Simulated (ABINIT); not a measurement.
An input for ABINIT 10.8.3 (YOF (P4/nmm)):

```
acell 3*1.0 Angstrom
rprim 
  3.832268950000 0.000000000000 0.000000000000
  0.000000000000 3.832268950000 0.000000000000
  0.000000000000 0.000000000000 5.446658780000
ntypat 3
znucl 39 8 9
natom 6
typat 1 1 2 2 3 3
xred 
  0.500000000000 0.000000000000 0.711475520000
  0.000000000000 0.500000000000 0.288524480000
  0.000000000000 0.000000000000 0.500000000000
  0.500000000000 0.500000000000 0.500000000000
  0.500000000000 0.500000000000 0.000000000000
  0.000000000000 0.000000000000 0.000000000000
pp_dirpath "pseudos"
pseudos "Y.upf, O.upf, F.upf"
ecut 36
ngkpt 4 4 2
nshiftk 1
shiftk 0 0 0
kptopt 1
chksymbreak 0
istwfk *1
occopt 1
irdwfk 1
optdriver 3
nband 98
ecuteps 4.8
inclvkb 2
awtr 1
symchi 1
irdqps 1
gwcalctyp 10
nqptdm 11
qptdm 
  0.2500000000 0.0000000000 0.0000000000
  0.5000000000 0.0000000000 0.0000000000
  0.2500000000 0.2500000000 0.0000000000
  0.5000000000 0.2500000000 0.0000000000
  0.5000000000 0.5000000000 0.0000000000
  0.0000000000 0.0000000000 0.5000000000
  0.2500000000 0.0000000000 0.5000000000
  0.5000000000 0.0000000000 0.5000000000
  0.2500000000 0.2500000000 0.5000000000
  0.5000000000 0.2500000000 0.5000000000
  0.5000000000 0.5000000000 0.5000000000
indata_prefix "in"
outdata_prefix "out"
tmpdata_prefix "tmp"
```

```sh
OMP_NUM_THREADS=1 mpirun -n 4 abinit run.abi > log; mrgscr < mrgscr.stdin
```

How long will it take on 4 MPI ranks of Arm Neoverse V2, shared host, and how much memory?

It took 55 s; on shared hardware allow 27 s to 1.8 min. Peak host memory was 1.6 GiB.

[Paths, hosts, dates, memory and timing lines, banners, echoed tables and standing remarks are left out of the program output.]

[Logs are printed without paths, hosts, clocks, repeated set-up lines and the standing remarks that a program may print on its own settings, such as how far it seeks lower states.]

[Runs of the session that timed out or met a known fault of the program may be left out.]

[Hosts, paths, dates, database ids (printed as entryN), source tags and the programs' standing remarks are cut or masked in the printed files.]

[G0W0 gaps are taken among the corrected bands and points alone; a level outside them can change the order at an edge.]

[Where the unnamed code stands beside ABINIT at settings called matched, ABINIT's density can come from a denser mesh and the files from another edition; pairs whose starting gaps differed by over 0.03 eV were left out, so agreement reads better than it is.]
